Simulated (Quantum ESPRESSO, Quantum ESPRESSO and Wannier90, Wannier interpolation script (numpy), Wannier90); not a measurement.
# Strain and the Hall conductivities of Te2Pt

Aim: follow the Hall conductivities of Te2Pt as the cell is strained.

Program: Quantum ESPRESSO and Wannier90. Level of theory: PBE, plane waves, spinors with spin–orbit coupling; Wannier interpolation. Results are calculated unless marked as measured.

The database entry behind the starting cell differs from later determinations by our own check (about 0.4 % short, ideal inner coordinate), so it need not match the best structure at ambient conditions.

### Step 1. Set-up

The structure is trigonal, space group P-3m1 (No. 164). The conventional cell has a = 4.010 Å, b = 4.010 Å, c = 5.201 Å, α = 90.00°, β = 90.00°, γ = 120.00°. Nearest to Te lie 3 Pt at 2.66 Å. Pt has 6 Te at 2.66 Å nearest. Farther neighbours and most contacts between anions are not listed.

The cell is taken from the Crystallography Open Database. 

### Step 2. Self-consistent run, Quantum ESPRESSO

Without spin–orbit coupling the spin Hall conductivity of a non-magnetic crystal vanishes, so the run uses two-component states. It also sets the energy scale for the windows of the Wannier step.

scf.in

```
&control
  calculation = 'scf', prefix = 'w', outdir = './tmp', pseudo_dir = './pseudo'
/
&system
  ibrav = 0, nat = 3, ntyp = 2
  ecutwfc = 71
  occupations = 'smearing', smearing = 'fd', degauss = 0.003675
  nbnd = 59
  noncolin = .true., lspinorb = .true.
/
&electrons
  conv_thr = 1e-09, mixing_beta = 0.4, mixing_mode = 'plain', electron_maxstep = 100
/
CELL_PARAMETERS angstrom
 4.01000000 0.00000000 0.00000000
 -2.00500000 3.47276187 0.00000000
 0.00000000 0.00000000 5.20100000
ATOMIC_SPECIES
 Te 1.0 Te.upf
 Pt 1.0 Pt.upf
ATOMIC_POSITIONS crystal
 Te 0.33333333 0.66666667 0.25000000
 Te 0.66666667 0.33333333 0.75000000
 Pt 0.00000000 0.00000000 0.00000000
K_POINTS automatic
 6 6 4 0 0 0
```

Launch:

```bash
> OMP_NUM_THREADS=1 mpirun -n 8 pw.x -nk 8 -in scf.in > scf.out
```

The log of the run:

```text
[excerpt: banner, timings and solver notes left out]
Program PWSCF v.7.5 starts
     bravais-lattice index     =            0
     lattice parameter (alat)  =       7.5778  a.u.
     unit-cell volume          =     488.7681 (a.u.)^3
     number of atoms/cell      =            3
     number of atomic types    =            2
     number of electrons       =        50.00
     number of Kohn-Sham states=           59
[...]
Called by electrons:
     Called by c_bands:
     Called by *egterg:
     Called by h_psi:
                                        0.00s GPU  (     151 calls)
     General routines
     Parallel routines
=------------------------------------------------------------------------------=
   JOB DONE.
=------------------------------------------------------------------------------=
=------------------------------------------------------------------------------=
   JOB DONE.
=------------------------------------------------------------------------------=
[key lines of the parts left out:]
!    total energy              =    -680.93532814 Ry
the Fermi energy is    14.5080 ev
convergence has been achieved in  10 iterations
```

It took 31 s on 8 MPI ranks of Intel Xeon at 2.60GHz (Ice Lake), shared host; 4.1 min of CPU time.

This step gave:

| Item | Value |
| --- | --- |
| Fermi energy | 14.51 eV |

The run, held to time reversal, converged; its Fermi energy lies at 14.51 eV on this program's zero.

### Step 3. Non-self-consistent run

This interface needs every point of a uniform mesh, without symmetry, and many empty states for the outer window.

nscf.in

```
&control
  calculation = 'nscf', prefix = 'w', outdir = './tmp', pseudo_dir = './pseudo', verbosity = 'low'
/
&system
  ibrav = 0, nat = 3, ntyp = 2
  ecutwfc = 71
  occupations = 'smearing', smearing = 'fd', degauss = 0.003675
  nbnd = 72
  noncolin = .true., lspinorb = .true.
  nosym = .true., noinv = .true.
/
&electrons
  conv_thr = 1e-09, mixing_beta = 0.4, mixing_mode = 'plain', electron_maxstep = 100, diago_full_acc = .true.
/
CELL_PARAMETERS angstrom
 4.01000000 0.00000000 0.00000000
 -2.00500000 3.47276187 0.00000000
 0.00000000 0.00000000 5.20100000
ATOMIC_SPECIES
 Te 1.0 Te.upf
 Pt 1.0 Pt.upf
ATOMIC_POSITIONS crystal
 Te 0.33333333 0.66666667 0.25000000
 Te 0.66666667 0.33333333 0.75000000
 Pt 0.00000000 0.00000000 0.00000000
K_POINTS crystal
48
 0.0000000000 0.0000000000 0.0000000000 0.02083333
 0.0000000000 0.0000000000 0.3333333333 0.02083333
 0.0000000000 0.0000000000 0.6666666667 0.02083333
 ... (the rest of the uniform mesh)
```

Launch:

```bash
> OMP_NUM_THREADS=1 mpirun -n 8 pw.x -nk 8 -in nscf.in > nscf.out
```

The log of the run:

```text
[excerpt: banner, timings and solver notes left out]
[banner, memory and clock lines left out]
     bravais-lattice index     =            0
     lattice parameter (alat)  =       7.5778  a.u.
     unit-cell volume          =     488.7681 (a.u.)^3
     number of atoms/cell      =            3
     number of atomic types    =            2
     number of electrons       =        50.00
     number of Kohn-Sham states=           72
     kinetic-energy cutoff     =      71.0000  Ry
     charge density cutoff     =     284.0000  Ry
[...]
7.7777   7.7777   8.0333   8.0333   8.8526   8.8526   9.5342   9.5342
     9.9440   9.9440  10.7513  10.7513  11.2805  11.2805  11.9611  11.9611
    12.4243  12.4243  15.3027  15.3027  16.6057  16.6057  19.2785  19.2785
    20.4709  20.4709  20.9116  20.9116  21.8539  21.8539  22.2407  22.2407
    23.5177  23.5177  24.5069  24.5069  26.1197  26.1197  26.5359  26.5359
     the Fermi energy is    14.5270 ev
     (compare with:    14.5080 eV, computed in scf)
     XML data file, pseudopotentials, collected wavefunctions
                                        0.00s GPU  (     305 calls)
                                        0.00s GPU  (     305 calls)
```

The job ended after 56 s (8 MPI ranks).

### Step 4. The interface to Wannier90

Overlaps between neighbouring points give spreads and the position operator; the spin matrices serve the spin current.

pw2wan.in

```
&inputpp
  outdir = './tmp', prefix = 'w', seedname = 'w'
  write_mmn = .true., write_amn = .true., write_spn = .true., spn_formatted = .true.
/
```

Launch:

```bash
> OMP_NUM_THREADS=1 mpirun -n 8 pw2wannier90.x -in pw2wan.in > pw2wannier90.out
```

The log of the run:

```text
[excerpt: banner, timings and solver notes left out]
[banner, memory and clock lines left out]
     Reading nscf_save data
     ./tmp/w.save/
     IMPORTANT: XC functional enforced from input :
     Exchange-correlation= PBE
                           (   1   4   3   4   0   0   0)
     Any further DFT definition will be discarded
     Please, verify this is what you really want
     Reading collected, re-writing distributed wavefunctions
      Spin CASE ( non-collinear )
  Wannier mode is: standalone
  -----------------
  *** Reading nnkp
  -----------------
[...]
-0.000005    0.577353    0.324252  1  1  1    1.000000
[... cut ...]
  *** Compute  A projections
  Number of local k points =       48
  AMN calculated
  ---------------
  *** Compute  M
  ---------------
  Number of local k points =       48
  MMN calculated
  ------------------
  *** Compute  Spin
  ------------------
  Number of local k points =       48
  SPIN calculated
  *** Orbital terms are not computed
  *** SHC terms are not computed
  ----------------
  *** Write bands
  ----------------
  *** Plot info is not printed
  *** Parity info is not printed
  ------------
  *** Stop pp
  ------------
     Internal routines:
     Internal routines:
```

It took 14 s on 8 MPI ranks; 1.9 min of CPU time.

### Step 5. Wannier90

The subspace is chosen for smoothness across the zone with the frozen states kept; with no localisation steps the functions are the projections of the trial orbitals on that subspace.

w.win

```
num_wann = 28
num_bands = 44
exclude_bands = 1-28
dis_win_max = 24.57
dis_froz_max = 17.51
dis_num_iter = 100
dis_conv_tol = 1e-7
dis_mix_ratio = 0.8
num_iter = 0
conv_tol = 1e-6
conv_window = 4
num_print_cycles = 50
guiding_centres = true
spinors = true
spn_formatted = true
write_u_matrices = true
begin projections
f=0.333333,0.666667,0.250000:s;p
f=0.666667,0.333333,0.750000:s;p
f=0.000000,0.000000,0.000000:s;d
end projections
begin unit_cell_cart
ang
 4.01000000 0.00000000 0.00000000
 -2.00500000 3.47276187 0.00000000
 0.00000000 0.00000000 5.20100000
end unit_cell_cart
begin atoms_frac
Te 0.33333333 0.66666667 0.25000000
Te 0.66666667 0.33333333 0.75000000
Pt 0.00000000 0.00000000 0.00000000
end atoms_frac
mp_grid = 4 4 3
begin kpoints
 0.0000000000 0.0000000000 0.0000000000
 0.0000000000 0.0000000000 0.3333333333
 0.0000000000 0.0000000000 0.6666666667
 ... (the rest of the uniform mesh)
end kpoints
```

Launch:

```bash
> OMP_NUM_THREADS=1 mpirun -n 8 wannier90.x w > wannier90.out
```

The log of the run:

```text
[excerpt: banners, tables of k-points and intermediate centres left out]
                                    SYSTEM
                                    ------
                              Lattice Vectors (Ang)
                    a_1     4.010000   0.000000   0.000000
                    a_2    -2.005000   3.472762   0.000000
                    a_3     0.000000   0.000000   5.201000
                   Unit Cell Volume:      72.42796  (Ang^3)
                        Reciprocal-Space Vectors (Ang^-1)
                    b_1     1.566879   0.904638  -0.000000
[...]
 All done: wannier90 exiting
```

This step gave:

| Item | Value |
| --- | --- |
| gauge-invariant spread | 40.33 Å² |
| diagonal spread | 2.933 Å² |
| off-diagonal spread | 18.53 Å² |
| total spread | 61.79 Å² |

Interpolated by postw90 (geninterp) along a path through the zone, the model misses the run's bands near the Fermi energy by 82 meV r.m.s. (336 meV at most).

### Step 6. Sums over the zone

The spin Berry curvature peaks sharply where spin–orbit coupling splits states near the Fermi energy, so the sum is repeated on finer meshes, and a temperature smooths the occupation step.

A script takes Wannier90's subspace and gauge as they are, with no iterations of its own, and reads the exact spin matrices. Pairs of states closer than 0.02 eV are damped in the spin and orbital sums (the key broadening serves the optics alone). Meshes are rounded to multiples of the Wannier mesh, and the results are averaged over the point group, which imposes its zeros and equalities. 

berry.in

```
seed = w
model = wannier90
reduce_mesh = true
fermi_energy = 14.50804
temperature = 300
threads = 8
electrons = 22
meshes = 28 28 21  60 60 45  88 88 66
outer_window = -0.08 24.57
frozen_window = -0.08 17.51
broadening = 0.1
```

Launch:

```bash
> python berry.py berry.in
```

The log of the run:

```text
Wannier interpolation of Berry-phase quantities

 bands 44, functions 28, k-points 48 (4 4 3), neighbours 8
 states in the outer window: 34 to 42; frozen: 26 to 28
 subspace: Omega_I = 40.3328 A^2 [...]; least singular value of the projections 2.43e-11; [...]; share on the trial orbitals 0.9561
 total spread 61.7921 A^2
   n      centre (A)                     spread (A^2)
   1    0.0002    2.3156    1.2858     1.6835
   2    0.0003    2.3149    1.2822     1.6955
   3    0.0004    2.3158    1.2576     2.7932
   4    0.0005    2.3146    1.2477     2.7941
   5    0.0002    2.2902    1.2859     2.7141
   6    0.0002    2.2901    1.2859     2.7139
[...]
sums are averaged over 24 operations of the point group (12 with time reversal)
 Fermi level of the model for 22 electrons at 300 K: 14.5701 eV (+62 meV from the typed one)
 model ready after 3 s

 anomalous Hall conductivity at the Fermi level (S/cm)
   mesh            T = 0: yz          zx          xy    |  T: yz          zx          xy       seconds   points summed
   28   28   21          0.0         0.0         0.0  |         0.0         0.0         0.0       4.3     16464
   60   60   45          0.0         0.0         0.0  |         0.0         0.0         0.0       4.9     16752
   88   88   66          0.0         0.0         0.0  |         0.0         0.0         0.0      11.4     49152
 mesh 28 28 21: spin Hall z:xy x:yz y:zx      44.5      97.2     140.7; orbital    -751.3    -284.3     654.0; Nernst   0.000   0.000   0.000
 mesh 60 60 45: spin Hall z:xy x:yz y:zx      25.9      78.1     123.8; orbital    -764.5    -276.5     644.2; Nernst   0.000   0.000   0.000
 mesh 88 88 66: spin Hall z:xy x:yz y:zx      25.9      77.7     122.4; orbital    -762.5    -267.5     649.5; Nernst   0.000   0.000   0.000
 largest part removed by the averaging on the shifted mesh 28 28 21 (noise of model and mesh): ahc 1, shc 21, ohc 32

 at the Fermi level, T = 300 K: states below 22.000, density of states 1.284 /eV a cell
[...]
plasma energies xx yy zz (eV):    4.796    4.796    4.539
[...]
spin Hall conductivity ((hbar/e) S/cm); rows current, columns field
   x         7.8        0.0        0.0
             0.0       -7.8       77.7
             0.0     -122.4        0.0
   y         0.0       -7.8      -77.7
            -7.8        0.0        0.0
           122.4        0.0        0.0
   z         0.0       25.9        0.0
           -25.9        0.0        0.0
             0.0        0.0        0.0
 orbital (atom-centred) Hall conductivity ((hbar/e) S/cm); rows current, columns field
   x       -29.0        0.0        0.0
             0.0       29.0     -267.5
             0.0     -649.5        0.0
   y         0.0       29.0      267.5
            29.0        0.0        0.0
           649.5        0.0        0.0
   z         0.0     -762.5        0.0
           762.5        0.0        0.0
             0.0        0.0        0.0
[...]
done after 24 s
```

The job ended after 24 s (8 threads; peak memory 0.23 GiB; 2.8 min of CPU time).

The model misses the run's bands near the Fermi energy by more than 50 meV r.m.s. or 400 meV, so its sums are not taken as properties.

Read from the output:

```yaml
least_singular_value_of_the_projections: 2.43e-11
miss_along_the_path_near_the_fermi_energy_r_m_s: 0.0821 eV
miss_along_the_path_near_the_fermi_energy_largest: 0.3357 eV
```

### Step 7. SCF on spinors, Quantum ESPRESSO

The cell is changed (axial strain -0.030, counted from the unstrained cell), and the chain is run anew.

The cell differs from the one that the last finished run ended in (a 4.010 → 4.072 Å, b 4.010 → 4.072 Å, c 5.201 → 5.045 Å).

scf.in: that of step 2 with these lines changed.

```diff
@@ -14,5 +14,5 @@
 CELL_PARAMETERS angstrom
- 4.01000000 0.00000000 0.00000000
- -2.00500000 3.47276187 0.00000000
- 0.00000000 0.00000000 5.20100000
+ 4.07153812 0.00000000 0.00000000
+ -2.03576906 3.52605545 0.00000000
+ 0.00000000 0.00000000 5.04497000
 ATOMIC_SPECIES
```

Launch:

```bash
> OMP_NUM_THREADS=1 mpirun -n 8 pw.x -nk 8 -in scf.in > scf.out
```

The log of the run:

```text
[excerpt: banner, timings and solver notes left out]
[banner, memory and clock lines left out]
     bravais-lattice index     =            0
     lattice parameter (alat)  =       7.6941  a.u.
     unit-cell volume          =     488.7681 (a.u.)^3
     number of atoms/cell      =            3
     number of atomic types    =            2
     number of electrons       =        50.00
     number of Kohn-Sham states=           59
[...]
The total energy is F=E-TS. E is the sum of the following terms:
     one-electron contribution =    -278.96093608 Ry
     hartree contribution      =     161.82818688 Ry
     xc contribution           =    -146.32277439 Ry
     ewald contribution        =    -417.47930258 Ry
     convergence has been achieved in  10 iterations
     XML data file, charge density, pseudopotentials, collected wavefunctions
                                        0.00s GPU  (     136 calls)
                                        0.00s GPU  (     136 calls)
[key lines of the parts left out:]
!    total energy              =    -680.93534892 Ry
the Fermi energy is    14.4977 ev
```

Run time: 31 s. Hardware: 8 MPI ranks; 4.1 min of CPU time.

This step gave:

- Fermi energy: 14.50 eV

The run, held to time reversal, converged; its Fermi energy lies at 14.50 eV on this program's zero.

[end of part 1 of 2]

[Logs and program files are shortened in this print: banners, set-up blocks, solver, clock and traceback lines can be left out without a mark of their own.]

[Logs are printed without paths, hosts, clocks, repeated set-up lines and the standing remarks that a program may print on its own settings, such as how far it seeks lower states.]

[Hosts, paths, dates, database ids (printed as entryN), source tags and the programs' standing remarks are cut or masked in the printed files.]

[Where a cell is said to come from a database of computed structures, the database is the Materials Project.]

[Lattice constants of own cells that a recipe calls measured were typed without a cited source.]
